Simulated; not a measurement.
**C_O in ZnO (P6_3mc), charge −2**

Wanted: the geometry of C_O at charge −2 in ZnO (P6_3mc), and the states that it brings. We take a cell of 72 host atoms with 1 O taken out and 1 C put in.

Program: an electronic-structure code. Level of theory: plane-wave PAW DFT, PBE; relaxation and single points of a defect supercell at fixed charge in a uniform background. Results are calculated unless marked as measured.

## (1) The structure

The cell holds 72 atoms: 36 Zn, 35 O and 1 C. Cell: a = 9.840 Å, b = 9.840 Å, c = 10.588 Å, α = 90.0°, β = 90.0°, γ = 120.0°. It derives from ZnO (space group P6_3mc). Nearest the centre at fractional (0.556, 0.444, 0.440): C36 at 0.00 Å, Zn30 at 2.00 Å, Zn62 at 2.00 Å, Zn38 at 2.00 Å, Zn33 at 2.01 Å, O31 at 3.25 Å, O27 at 3.25 Å, O59 at 3.25 Å. The cell carries charge −2.

As a file:

```xyz
72
Lattice="9.8399 0.0000 0.0000 -4.9199 8.5216 0.0000 0.0000 0.0000 10.5879" Properties=species:S:1:pos:R:3 pbc="T T T"
Zn    1.6400    0.9468    2.6547
Zn    0.0000    1.8937    0.0077
O     0.0000    1.8937    2.0146
O     1.6400    0.9468    4.6616
Zn    1.6400    0.9468    7.9487
Zn    0.0000    1.8937    5.3017
O     0.0000    1.8937    7.3085
O     1.6400    0.9468    9.9555
Zn    0.0000    3.7874    2.6547
Zn   -1.6400    4.7342    0.0077
O    -1.6400    4.7342    2.0146
O     0.0000    3.7874    4.6616
Zn    0.0000    3.7874    7.9487
Zn   -1.6400    4.7342    5.3017
O    -1.6400    4.7342    7.3085
O     0.0000    3.7874    9.9555
Zn   -1.6400    6.6279    2.6547
Zn   -3.2800    7.5747    0.0077
O    -3.2800    7.5747    2.0146
O    -1.6400    6.6279    4.6616
Zn   -1.6400    6.6279    7.9487
Zn   -3.2800    7.5747    5.3017
O    -3.2800    7.5747    7.3085
O    -1.6400    6.6279    9.9555
Zn    4.9199    0.9468    2.6547
Zn    3.2800    1.8937    0.0077
O     3.2800    1.8937    2.0146
O     4.9199    0.9468    4.6616
Zn    4.9199    0.9468    7.9487
Zn    3.2800    1.8937    5.3017
O     3.2800    1.8937    7.3085
O     4.9199    0.9468    9.9555
Zn    3.2800    3.7874    2.6547
Zn    1.6400    4.7342    0.0077
O     1.6400    4.7342    2.0146
C     3.2800    3.7874    4.6616
Zn    3.2800    3.7874    7.9487
Zn    1.6400    4.7342    5.3017
O     1.6400    4.7342    7.3085
O     3.2800    3.7874    9.9555
Zn    1.6400    6.6279    2.6547
Zn    0.0000    7.5747    0.0077
O     0.0000    7.5747    2.0146
O     1.6400    6.6279    4.6616
Zn    1.6400    6.6279    7.9487
Zn    0.0000    7.5747    5.3017
O     0.0000    7.5747    7.3085
O     1.6400    6.6279    9.9555
Zn    8.1999    0.9468    2.6547
Zn    6.5599    1.8937    0.0077
O     6.5599    1.8937    2.0146
O     8.1999    0.9468    4.6616
Zn    8.1999    0.9468    7.9487
Zn    6.5599    1.8937    5.3017
O     6.5599    1.8937    7.3085
O     8.1999    0.9468    9.9555
Zn    6.5599    3.7874    2.6547
Zn    4.9199    4.7342    0.0077
O     4.9199    4.7342    2.0146
O     6.5599    3.7874    4.6616
Zn    6.5599    3.7874    7.9487
Zn    4.9199    4.7342    5.3017
O     4.9199    4.7342    7.3085
O     6.5599    3.7874    9.9555
Zn    4.9199    6.6279    2.6547
Zn    3.2800    7.5747    0.0077
O     3.2800    7.5747    2.0146
O     4.9199    6.6279    4.6616
Zn    4.9199    6.6279    7.9487
Zn    3.2800    7.5747    5.3017
O     3.2800    7.5747    7.3085
O     4.9199    6.6279    9.9555
```

The host's dielectric constants go in as inputs: (5.21, 5.21, 5.27) for the electrons alone, (10.46, 10.46, 11.47) with the ions, from a response run on this crystal (DFPT, PBE) at that run's own cell.

The cell's shortest repeat is 9.8 Å.

The run is spin-polarised, with the moment locked to 2 μB.

## (2) Relaxation, PBE

Each atom starts 0.03 Å or so off its site in a random direction: a symmetric start keeps its symmetry, and would miss off-centre moves and Jahn–Teller distortions. Forces are taken at the zone centre alone. The cell holds 2 electrons more than the neutral one, with a uniform background that keeps it neutral on the whole. The moment is locked at 2 μB to get this spin state; other moments, where tried, are runs of their own.

The input, qm2_M2.relax_smeared/input.yaml:

```yaml
crystal:
  lattice:
    - [3.27996292, 0.0, 0.0]
    - [-1.63998146, 2.84053121, 0.0]
    - [0.0, 0.0, 5.29396839]
  atoms:
    - { symbol: Zn, position: [0.66666667, 0.33333333, 0.50145862] }
    - { symbol: Zn, position: [0.33333333, 0.66666667, 0.00145862] }
    - { symbol: O, position: [0.33333333, 0.66666667, 0.38054138] }
    - { symbol: O, position: [0.66666667, 0.33333333, 0.88054138] }
  supercell: [3, 3, 2]
  defects: [{ substitution: { at: 35, symbol: C } }]
total_charge: -2
basis:
  ecutwfc: 420
  xc_grid: 2
hamiltonian:
  xc: pbe
  pseudopotentials: { kind: paw, paw: { folder: soft_1 } }
kpoints:
  mp_grid: { grid: [1, 1, 1] }
magnetization:
  spin_polarized: true
  initial_magnetization: 2
  spin_locking: { lock_magnetization: hard }
scf:
  occupations: { method: fermi_dirac, width: 0.01 }
  max_iter: 60
output:
  forces: true
  charged_corrections:
    epsilon: [5.21, 5.21, 5.27]
    static_epsilon: [10.46, 10.46, 11.47]
relax:
  f_tol: 0.008
  max_steps: 80
  random_displacement: { amplitude: 0.03, seed: 6 }
checkpoint:
  write: "../qm2_M2.relax_smeared.run"
  compress: false
  write_wavefunctions: true
  write_every: 100000
```

Started as:

```bash
> dft run input.yaml --threads 4 --pin off --max-ram 7536MiB --backend cpu --events-out ev --progress --plain --runs-dir out
```

Numbers of over 12 decimals in the logs are rounded to 6 here.

What it wrote:

```text
[... repeated set-up lines and file paths are left out, and long positions are rounded to six places ...]
Engine: dft, aarch64-unknown-linux-gnu
Pseudopotentials: kind: paw
Pseudopotential: Zn, paw, valence charge 12, recommended cutoff 420 eV (normal), soft_1/Zn.paw
Pseudopotential: O, paw, valence charge 6, recommended cutoff 420 eV (normal), soft_1/O.paw
Pseudopotential: C, paw, valence charge 4, recommended cutoff 420 eV (normal), soft_1/C.paw
Functional definition: PBE
  parameter kappa = 0.804
  parameter beta = 0.066725
  exchange = pbe_x(kappa = kappa, mu = beta*pi^2/3)
  correlation = pbe_c(beta = beta)
Crystal: 72 atoms, lattice volume = 887.815 Å³
Basis set: ecut = 420 eV, 17399 PW (Γ), exchange–correlation on 144×144×144 points (8 copies of the dense FFT grid, shifted against one another)
Bands: 397, of which v1, the nominal top of the filled ones, is band 324 counted from 1 (323 counted from 0)
Symmetry: 1 space group operations
k-points: 1
Non-local potential: Zn, projectors of the file, l = 0: 2, l = 1: 2, l = 2: 3, l = 3: 1
Non-local potential: O, projectors of the file, l = 0: 2, l = 1: 2, l = 2: 1
Non-local potential: C, projectors of the file, l = 0: 2, l = 1: 2, l = 2: 1
PAW form: soft (Blöchl's): semilocal exchange-correlation on the pseudo side does not see the compensation charge
PAW one-centre angular grid: Zn, 590 points (default); XC on 64 Gauss nodes
PAW one-centre angular grid: O, 110 points (default); XC on 64 Gauss nodes
PAW one-centre angular grid: C, 110 points (default); XC on 64 Gauss nodes
Initial density: superposition of atomic densities (chi_scale 0.1, normalization cell, long waves kept (reshape's long-wave potential 0.39 eV rms))
Starting moments: Σ|m| = 2 μB on 72 of 72 sites
Initial wavefunctions: pseudopotential atomic-orbital guess
Functional: x = pbe(κ = 0.804, μ = 0.219515), c = pbe(β = 0.066725)
SCF iter   1: F=—  HF=-139606.958665 eV  |F-HF|=—  |Δ(HF+E_count)|=         —  Δρ=5.22e-2 (↑4.84e-2 ↓5.22e-2)  dr2=8.58e1  dr2_m=6.13e-2  M=2.000 μB ∫|m|=2.000 μB  β_m=0.30  ethr=3.10e-3  ⟨swp⟩=7.0  Hψ=3390  notcnv=0
preconditioner: auto → Kerker (q_TF=auto, 2.589 Å⁻¹)  [metal: Δε(μ)=0.008 eV  Ē_g=13.227 eV  σ=0.010 eV  W_gap=0.20  n_scr=242 (ndim 8)  ℏωp=31.7 eV  f_vac=0.001  D(μ)=48.02/eV (n_scr^D=454)]
spin=Collinear: Kerker preconditioning applied to the charge; magnetization (m = ρ↑ − ρ↓) channel mixes plain (no charge-response kernel on spin).
SCF iter   2: F=—  HF=-139594.336054 eV  |F-HF|=—  |Δ(HF+E_count)|=    1.26e1  Δρ=2.78e-2 (↑2.57e-2 ↓2.78e-2)  dr2=3.94e1  dr2_m=2.02e-2  M=2.000 μB ∫|m|=2.000 μB  β_m=0.45  ethr=3.10e-3  ⟨swp⟩=2.0  Hψ=1510  notcnv=0  defer=128
SCF iter   3: F=—  HF=-139588.614525 eV  |F-HF|=—  |Δ(HF+E_count)|=    5.72e0  Δρ=1.20e-2 (↑9.62e-3 ↓1.20e-2)  dr2=7.42e0  dr2_m=1.35e-1  M=2.000 μB ∫|m|=2.017 μB  β_m=0.54  ethr=3.10e-3  ⟨swp⟩=2.0  Hψ=1510  notcnv=0  defer=128
SCF iter   4: F=—  HF=-139587.823854 eV  |F-HF|=—  |Δ(HF+E_count)|=   7.91e-1  Δρ=5.28e-3 (↑5.28e-3 ↓5.16e-3)  dr2=3.25e0  dr2_m=2.40e-2  M=2.000 μB ∫|m|=2.037 μB  β_m=0.62  ethr=1.14e-3  ⟨swp⟩=2.0  Hψ=1386  notcnv=0  defer=128
SCF iter   5: F=—  HF=-139587.858688 eV  |F-HF|=—  |Δ(HF+E_count)|=   3.48e-2  Δρ=8.74e-3 (↑3.31e-3 ↓8.74e-3)  dr2=8.15e-1  dr2_m=1.41e-1  M=2.000 μB ∫|m|=2.139 μB  β_m=0.72  ethr=5.02e-4  ⟨swp⟩=2.0  Hψ=1386  notcnv=0  defer=128
SCF iter   6: F=—  HF=-139587.890739 eV  |F-HF|=—  |Δ(HF+E_count)|=   3.21e-2  Δρ=3.02e-3 (↑2.07e-3 ↓3.02e-3)  dr2=1.95e-1  dr2_m=2.38e-2  M=2.000 μB ∫|m|=2.096 μB  β_m=0.79  ethr=1.26e-4  ⟨swp⟩=3.0  Hψ=1432  notcnv=0  defer=128
SCF iter   7: F=—  HF=-139587.922688 eV  |F-HF|=—  |Δ(HF+E_count)|=   3.19e-2  Δρ=1.86e-3 (↑1.71e-3 ↓1.86e-3)  dr2=1.20e-1  dr2_m=1.01e-3  M=2.000 μB ∫|m|=2.135 μB  β_m=0.67  ethr=3.00e-5  ⟨swp⟩=2.5  Hψ=1433  notcnv=0  defer=128
SCF iter   8: F=—  HF=-139587.893912 eV  |F-HF|=—  |Δ(HF+E_count)|=   2.88e-2  Δρ=8.80e-4 (↑5.55e-4 ↓8.80e-4)  dr2=3.51e-2  dr2_m=8.60e-4  M=2.000 μB ∫|m|=2.155 μB  β_m=0.79  ethr=1.85e-5  ⟨swp⟩=2.5  Hψ=1264  notcnv=0  defer=128
SCF iter   9: F=—  HF=-139587.893667 eV  |F-HF|=—  |Δ(HF+E_count)|=   2.45e-4  Δρ=5.80e-4 (↑3.63e-4 ↓5.80e-4)  dr2=1.92e-2  dr2_m=3.71e-4  M=2.000 μB ∫|m|=2.158 μB  β_m=0.80  ethr=5.42e-6  ⟨swp⟩=2.0  Hψ=1296  notcnv=0  defer=128
SCF iter  10: F=—  HF=-139587.891568 eV  |F-HF|=—  |Δ(HF+E_count)|=   2.10e-3  Δρ=4.04e-4 (↑2.36e-4 ↓4.04e-4)  dr2=8.58e-3  dr2_m=2.92e-4  M=2.000 μB ∫|m|=2.157 μB  β_m=0.80  ethr=2.97e-6  ⟨swp⟩=2.0  Hψ=1309  notcnv=0  defer=128
SCF iter  11: F=—  HF=-139587.890905 eV  |F-HF|=—  |Δ(HF+E_count)|=   6.63e-4  Δρ=3.45e-4 (↑1.70e-4 ↓3.45e-4)  dr2=4.75e-3  dr2_m=1.93e-4  M=2.000 μB ∫|m|=2.156 μB  β_m=0.75  ethr=1.32e-6  ⟨swp⟩=2.0  Hψ=1262  notcnv=0  defer=128
SCF iter  12: F=—  HF=-139587.890454 eV  |F-HF|=—  |Δ(HF+E_count)|=   4.51e-4  Δρ=2.09e-4 (↑1.06e-4 ↓2.09e-4)  dr2=2.12e-3  dr2_m=6.92e-5  M=2.000 μB ∫|m|=2.152 μB  β_m=0.75  ethr=7.34e-7  ⟨swp⟩=2.0  Hψ=1370  notcnv=0  defer=128
SCF iter  13: F=—  HF=-139587.890154 eV  |F-HF|=—  |Δ(HF+E_count)|=   3.00e-4  Δρ=9.09e-5 (↑7.03e-5 ↓9.09e-5)  dr2=3.94e-4  dr2_m=7.54e-6  M=2.000 μB ∫|m|=2.146 μB  β_m=0.78  ethr=3.27e-7  ⟨swp⟩=2.0  Hψ=1287  notcnv=0  defer=128
SCF iter  14: F=—  HF=-139587.890409 eV  |F-HF|=—  |Δ(HF+E_count)|=   2.56e-4  Δρ=5.36e-5 (↑3.93e-5 ↓5.36e-5)  dr2=2.22e-4  dr2_m=3.00e-6  M=2.000 μB ∫|m|=2.146 μB  β_m=0.78  ethr=6.08e-8  ⟨swp⟩=2.0  Hψ=1307  notcnv=0  defer=128
SCF iter  15: F=—  HF=-139587.890397 eV  |F-HF|=—  |Δ(HF+E_count)|=   1.25e-5  Δρ=4.38e-5 (↑3.02e-5 ↓4.38e-5)  dr2=1.00e-4  dr2_m=2.94e-6  M=2.000 μB ∫|m|=2.146 μB  β_m=0.81  ethr=3.42e-8  ⟨swp⟩=2.0  Hψ=1244  notcnv=0  defer=128
SCF iter  16: F=—  HF=-139587.890391 eV  |F-HF|=—  |Δ(HF+E_count)|=   5.41e-6  Δρ=4.30e-5 (↑3.02e-5 ↓4.30e-5)  dr2=4.63e-5  dr2_m=1.44e-6  M=2.000 μB ∫|m|=2.146 μB  β_m=0.73  ethr=1.55e-8  ⟨swp⟩=2.0  Hψ=1244  notcnv=0  defer=128
SCF iter  17: F=—  HF=-139587.890387 eV  |F-HF|=—  |Δ(HF+E_count)|=   4.18e-6  Δρ=1.92e-5 (↑1.11e-5 ↓1.92e-5)  dr2=2.15e-5  dr2_m=5.87e-7  M=2.000 μB ∫|m|=2.146 μB  β_m=0.77  ethr=7.14e-9  ⟨swp⟩=2.0  Hψ=1243  notcnv=0  defer=128
SCF iter  18: F=—  HF=-139587.890385 eV  |F-HF|=—  |Δ(HF+E_count)|=   1.54e-6  Δρ=1.55e-5 (↑1.13e-5 ↓1.55e-5)  dr2=9.55e-6  dr2_m=1.62e-7  M=2.000 μB ∫|m|=2.147 μB  β_m=0.74  ethr=3.32e-9  ⟨swp⟩=2.0  Hψ=1244  notcnv=0  defer=128
SCF iter  19: F=—  HF=-139587.890384 eV  |F-HF|=—  |Δ(HF+E_count)|=   1.89e-6  Δρ=8.58e-6 (↑6.45e-6 ↓8.58e-6)  dr2=2.90e-6  dr2_m=3.74e-8  M=2.000 μB ∫|m|=2.147 μB  β_m=0.72  ethr=1.47e-9  ⟨swp⟩=2.0  Hψ=1244  notcnv=0  defer=128
[...]
[... the SCF cycles and remarks between the steps are left out from here to the last step ...]
relax step   2: F+E_penalty+E_count = -139588.11534422 eV  Δ(F+E_penalty+E_count) = -2.250e-1 eV  max|allowed force component| = 5.609e-1 eV/Å  Δτ_max = 0.0316 Å  (6 SCF iters, dr2 threshold 4.55e-5 eV, accepted)
relax step   3: F+E_penalty+E_count = -139588.25237976 eV  Δ(F+E_penalty+E_count) = -1.370e-1 eV  max|allowed force component| = 2.503e-1 eV/Å  Δτ_max = 0.1185 Å  (7 SCF iters, dr2 threshold 1.97e-5 eV, accepted)
relax step   4: F+E_penalty+E_count = -139588.25770318 eV  Δ(F+E_penalty+E_count) = -5.323e-3 eV  max|allowed force component| = 2.522e-1 eV/Å  Δτ_max = 0.1054 Å  (8 SCF iters, dr2 threshold 1.25e-5 eV, accepted)
relax step   5: F+E_penalty+E_count = -139588.27987946 eV  Δ(F+E_penalty+E_count) = -2.218e-2 eV  max|allowed force component| = 4.380e-2 eV/Å  Δτ_max = 0.0465 Å  (7 SCF iters, dr2 threshold 1.27e-5 eV, accepted)
relax step   6: F+E_penalty+E_count = -139588.28015102 eV  Δ(F+E_penalty+E_count) = -2.716e-4 eV  max|allowed force component| = 1.409e-2 eV/Å  Δτ_max = 0.0040 Å  (7 SCF iters, dr2 threshold 1.20e-7 eV, accepted)
SCF iter   1: F=—  HF=-139588.279968 eV  |F-HF|=—  |Δ(HF+E_count)|=         —  Δρ=7.12e-5 (↑5.56e-5 ↓7.12e-5)  dr2=6.05e-5  dr2_m=5.95e-6  M=2.000 μB ∫|m|=2.144 μB  β_m=0.30  ethr=8.01e-8  ⟨swp⟩=5.0  Hψ=2131  notcnv=0  defer=128
SCF iter   2: F=—  HF=-139588.280206 eV  |F-HF|=—  |Δ(HF+E_count)|=   2.38e-4  Δρ=5.26e-5 (↑4.04e-5 ↓5.26e-5)  dr2=3.17e-5  dr2_m=3.59e-6  M=2.000 μB ∫|m|=2.144 μB  β_m=0.65  ethr=9.34e-9  ⟨swp⟩=2.0  Hψ=1204  notcnv=0  defer=128
SCF iter   3: F=—  HF=-139588.280206 eV  |F-HF|=—  |Δ(HF+E_count)|=   5.04e-7  Δρ=1.78e-5 (↑8.36e-6 ↓1.78e-5)  dr2=4.23e-6  dr2_m=4.54e-7  M=2.000 μB ∫|m|=2.144 μB  β_m=0.60  ethr=4.89e-9  ⟨swp⟩=2.0  Hψ=1244  notcnv=0  defer=128
SCF iter   4: F=—  HF=-139588.280205 eV  |F-HF|=—  |Δ(HF+E_count)|=   2.74e-7  Δρ=7.66e-6 (↑3.38e-6 ↓7.66e-6)  dr2=6.58e-7  dr2_m=1.29e-7  M=2.000 μB ∫|m|=2.144 μB  β_m=0.80  ethr=6.54e-10  ⟨swp⟩=2.0  Hψ=1307  notcnv=0  defer=128
SCF iter   5: F=—  HF=-139588.280206 eV  |F-HF|=—  |Δ(HF+E_count)|=   2.32e-7  Δρ=3.60e-6 (↑2.96e-6 ↓3.60e-6)  dr2=2.58e-7  dr2_m=1.00e-8  M=2.000 μB ∫|m|=2.144 μB  β_m=0.69  ethr=1.02e-10  ⟨swp⟩=2.5  Hψ=1534  notcnv=0  defer=128
SCF iter   6: F=-139588.280205 eV  HF=-139588.280205 eV  |F-HF|=1.98e-8  |Δ(HF+E_count)|=   6.51e-8  Δρ=1.13e-6 (↑8.23e-7 ↓1.13e-6)  dr2=3.52e-8  dr2_m=1.03e-9  M=2.000 μB ∫|m|=2.144 μB  ethr=9.88e-12  ⟨swp⟩=2.0  Hψ=2724  notcnv=0
SCF 7 converged in 6 iterations: F = -139588.280205 eV  dr2 = 3.52e-8
relax step   7: F+E_penalty+E_count = -139588.28020546 eV  Δ(F+E_penalty+E_count) = -5.444e-5 eV  max|allowed force component| = 5.830e-3 eV/Å  Δτ_max = 0.0023 Å  (6 SCF iters, accepted)
NSCF: frozen V_eff on 1 k-points
the band table was solved once a step of the walk had ended and its energy, with any forces and stress, was formed, with the checks that follow a solve (2752 applications of the Hamiltonian). They found nothing against the state; [...]
SCF converged after 6 iterations
Stability checked in part: among states of this total moment the steps that led to this state did not find it unstable. No probe was made; neither looks for a lower state of another moment (fixed_total_moment; see scf.lower_state_search)
Magnetization: 2.0000 μB (325.0000 up, 323.0000 down)
Absolute magnetization: 2.1495 μB (∫|ρ↑−ρ↓|, with the PAW one-centre terms)
Spin contamination: 0.0073 ħ² per cell (⟨S²⟩ above its minimum at these occupations)
Per-site moments (μB) at R_I (Å): [(0.000560631, 0.821407), (3.410873531812708e-5, 0.823840), (-0.000264493, 0.824226), [... 69 left out ...]
Free energy (F): -139588.280205 eV
Harris-Foulkes:  -139588.280205 eV  (|F-HF|=1.98e-8)
Internal energy: -139588.280205 eV  (E = F + TS)
E sigma→0 (E₀):  -139588.280205 eV
Entropy (-TS):   -0.000001 eV (-0.000 meV/atom)
Fermi energy:    7.648085 (↑ 8.791347, ↓ 7.647774) eV
--- Per-component energies (eV) ---
  E_band       = 906.601602
  E_kinetic    = 11257.580972
  E_local      = -80700.716157  (includes V_loc(G=0)·N_el)
  E_nonlocal   = 31569.812272
  E_hartree    = 30316.858783
  E_xc         = -5358.471211
  E_vxc        = -5069.498812  (∫ρ·V_xc dr)
  E_paw        = -74202.545402  (= ΣΔE_a)
  E_vpaw       = -16784.312083  (= ΣTr[D̂ρ^β])
  E_aug_tail   = 0.016834  (compensation charges beyond the density's cutoff)
  E_ewald      = -52470.816295
  E_smearing   = -0.000001  (= −TS)
  E_closure    = -0.000000  (closes the sum)
  E_deformation_potential = -27.115393  (in the stress; not in F)
  Σ components = -139588.280205   (vs F -139588.280205, Δ=0.00e0)
--- Forces (eV/Å), atoms counted from 1 ---
  atom   1  Zn     0.00025648     0.00033444    -0.00025321
  atom   2  Zn    -0.00021218     0.00007992     0.00045879
  [... 24 atoms left out ...]
  atom  27  O     -0.00013903    -0.00032355     0.00101481
  [... 2 atoms left out ...]
  atom  30  Zn     0.00013543     0.00148648     0.00583009
  atom  31  O      0.00020675    -0.00102292    -0.00008656
  [... 1 atom left out ...]
  atom  33  Zn     0.00136463     0.00300959     0.00197846
  [... 2 atoms left out ...]
  atom  36  C     -0.00276139    -0.00171358    -0.00480818
  [... 1 atom left out ...]
  atom  38  Zn    -0.00140841    -0.00333979     0.00069743
  atom  39  O      0.00009790     0.00076320    -0.00076388
  [... 19 atoms left out ...]
  atom  59  O      0.00115800     0.00039218    -0.00116090
  [... 2 atoms left out ...]
  atom  62  Zn     0.00520164    -0.00106794     0.00062022
  atom  63  O     -0.00067672     0.00016271    -0.00120926
  [... 9 atoms left out ...]
  max |Σ_I F_I| component: 4.69e-5 eV/Å
--- Charged-cell corrections in eV (Makov–Payne, q = -2.000 e, ε = [10.460, 10.460, 11.470]) ---
  F (periodic)     = -139588.280205  (uncorrected; the corrections below are reported, never added to it)
  E_corr1          = +0.791978  (monopole, q²α_M/2ε̄L, of the cell on which ε is isotropic)
  F Makov-Payne    = -139587.488227  (F + E_corr1; no measured alignment; for a localised charge, not one spread in a band: unchecked)
  no potential alignment in this run, which stands beside a crystal: run the host's input off dft write-host-input, and read the two finished runs by dft place-levels (neither reads a slab, a wire or a sheet, whose cell leaves a vacuum)
--- Band table (eV) ---
  k-point 0 ↑: bands = ["-11.1313", "-10.8225", "-10.7755", "-10.7316", [... 389 left out ...] "15.4829", "15.5387", "15.9464", "16.0092"]
  k-point 0 ↓: bands = ["-11.1043", "-10.7835", "-10.7659", "-10.6805", [... 389 left out ...] "15.5094", "15.6280", "16.2474", "16.3209"]
--- Relaxed structure (7 steps of the walk, 7 accepted, 0 SCFs on fresh bases) ---
  F+E_penalty+E_count = -139588.28020546 eV   max|allowed force component| = 5.830e-3 eV/Å
  atoms:
    - { symbol: Zn, position: [0.222773, 0.109868, 0.248576] }
    - { symbol: Zn, position: [0.111433, 0.222013, 0.001656] }
    [... 24 atoms left out ...]
    - { symbol: O, position: [0.441057, 0.214623, 0.181571] }
    [... 2 atoms left out ...]
    - { symbol: Zn, position: [0.443368, 0.219139, 0.499540] }
    - { symbol: O, position: [0.444607, 0.221605, 0.688359] }
    [... 1 atom left out ...]
    - { symbol: Zn, position: [0.551538, 0.435869, 0.249934] }
    [... 2 atoms left out ...]
    - { symbol: C, position: [0.556837, 0.445966, 0.435026] }
    [... 1 atom left out ...]
    - { symbol: Zn, position: [0.449388, 0.558334, 0.506866] }
    - { symbol: O, position: [0.443607, 0.558614, 0.694947] }
    [... 19 atoms left out ...]
    - { symbol: O, position: [0.776707, 0.553853, 0.185341] }
    [... 2 atoms left out ...]
    - { symbol: Zn, position: [0.776322, 0.558229, 0.507020] }
    - { symbol: O, position: [0.782725, 0.558668, 0.695102] }
    [... 9 atoms left out ...]
```

The job ended after 2 min (4 threads of Arm Neoverse V2, shared host; peak memory 2.3 GiB; 7.9 min of CPU time).

The steps of the relaxation:

| step | energy less that of the first step (eV) | largest force component (eV/Å) |
| --- | --- | --- |
| 1 | 0.0000 | 0.8534 |
| 2 | -0.2250 | 0.5609 |
| 3 | -0.3620 | 0.2503 |
| 4 | -0.3673 | 0.2522 |
| 5 | -0.3895 | 0.0438 |
| 6 | -0.3898 | 0.0141 |
| 7 | -0.3898 | 0.0058 |

The atoms that moved most (Å, from the sites as typed, ahead of the random displacement, the mean shift of all atoms taken out):

| atom | dx | dy | dz | length |
| --- | --- | --- | --- | --- |
| O27 | 0.000 | -0.065 | -0.088 | 0.110 |
| Zn62 | -0.032 | 0.023 | 0.070 | 0.081 |
| Zn38 | 0.031 | 0.024 | 0.069 | 0.079 |
| Zn33 | -0.002 | -0.073 | -0.005 | 0.073 |
| O63 | 0.029 | 0.027 | 0.055 | 0.067 |
| O39 | -0.028 | 0.026 | 0.053 | 0.065 |
| Zn26 | 0.000 | -0.012 | -0.058 | 0.060 |
| C36 | 0.001 | 0.013 | -0.052 | 0.054 |

The largest force component ends at 0.0058 eV/Å, within the tolerance of 0.008 eV/Å. The energy fell by 0.39 eV, counted from the randomly displaced start.

Neighbours of C36 at the end:

| atom | distance (Å) |
| --- | --- |
| Zn33 | 1.962 |
| Zn62 | 2.020 |
| Zn38 | 2.022 |
| Zn30 | 2.050 |
| O59 | 3.240 |
| O35 | 3.243 |
| O60 | 3.260 |
| O12 | 3.261 |
| O68 | 3.276 |
| O44 | 3.277 |
| O31 | 3.294 |
| O28 | 3.298 |
| O4 | 3.299 |
| Zn37 | 3.307 |

(Continued in part 2 of 2.)

[Logs are printed without paths, hosts, clocks, repeated set-up lines and the standing remarks that a program may print on its own settings, such as how far it seeks lower states.]

[Hosts, paths, dates, database ids (printed as entryN), source tags and the programs' standing remarks are cut or masked in the printed files.]

[A defect's name tells the site on which it was built; relaxed atoms can leave that site.]

[For some hosts the program warned that the k-mesh of the response run may be too coarse for force constants and the static dielectric constant; such warnings are not shown here.]
